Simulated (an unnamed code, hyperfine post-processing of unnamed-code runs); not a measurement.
# A contact shift by hand: 19F in LiMnF4

A spin-polarised calculation (DFT, PBEsol+U, plane-wave PAW, default files (PAW set soft_2), collinear spin, scalar-relativistic; the unnamed code) with all Mn moments parallel (S = 2 each) puts a spin density ρ↑ − ρ↓ of 0.2226 e/Å³, counted along the moments, at one F nucleus (bonded to 2 Mn at 1.87 to 2.52 Å). Take g = 2, spin-only moments and Θ = 0 K (a pure Curie law); γ/2π of 19F is 40.0776 MHz/T.

**Task.** Find the contact field, the hyperfine constant and the contact shift at 340 K and 380 K, supposing that the crystal is a paramagnet with these local moments at both.

1. A spin density ρ_s carries a moment density μB ρ_s, and the contact field is B_c = (2μ₀/3) μB ρ_s. For 1 e/Å³ that is 7.769 T, so B_c = 1.729 T.

2. With H = A S·I summed over the ions, A = γB_c/(2πS) = 40.0776 × 1.729 / 2 = 34.6 MHz.

3. In a field B0 the paramagnet reaches only a fraction of saturation, M/M_sat = g μB (S + 1) B0 / [3 k_B (T − Θ)]. At 340 K this is 3.9513e-03 per tesla, or 0.929 % at 2.35 T.

4. The shift is that fraction of B_c over B0, so B0 drops out: δ = 1.729 × 3.9513e-03 × 10⁶ = 6830 ppm at 340 K.

5. At 380 K it scales by (340 − Θ)/(380 − Θ) = 0.895, to 6110 ppm.

6. The sign says that the spin at the nucleus is parallel to the Mn moments. Over this level and the 2 others of the session's ladder with the same moment and an open gap (any hybrids aside), the field runs from 1.27 to 2.35 T. Spin flips in this cell gave a rough Θ of -99 K, not relied on, which would scale the first shift by 0.77. Orbital and pseudocontact parts are not included.

Run time: 9.7 s on 4 threads of Arm Neoverse V2, shared host (unnamed code, SCF and fields at the nuclei, PBEsol+U, spin-polarised, LiMnF4, 12 atoms, k-mesh 5×5×5, cutoff 420 eV).

[Hosts, paths, dates, database ids (printed as entryN), source tags and the programs' standing remarks are cut or masked in the printed files.]
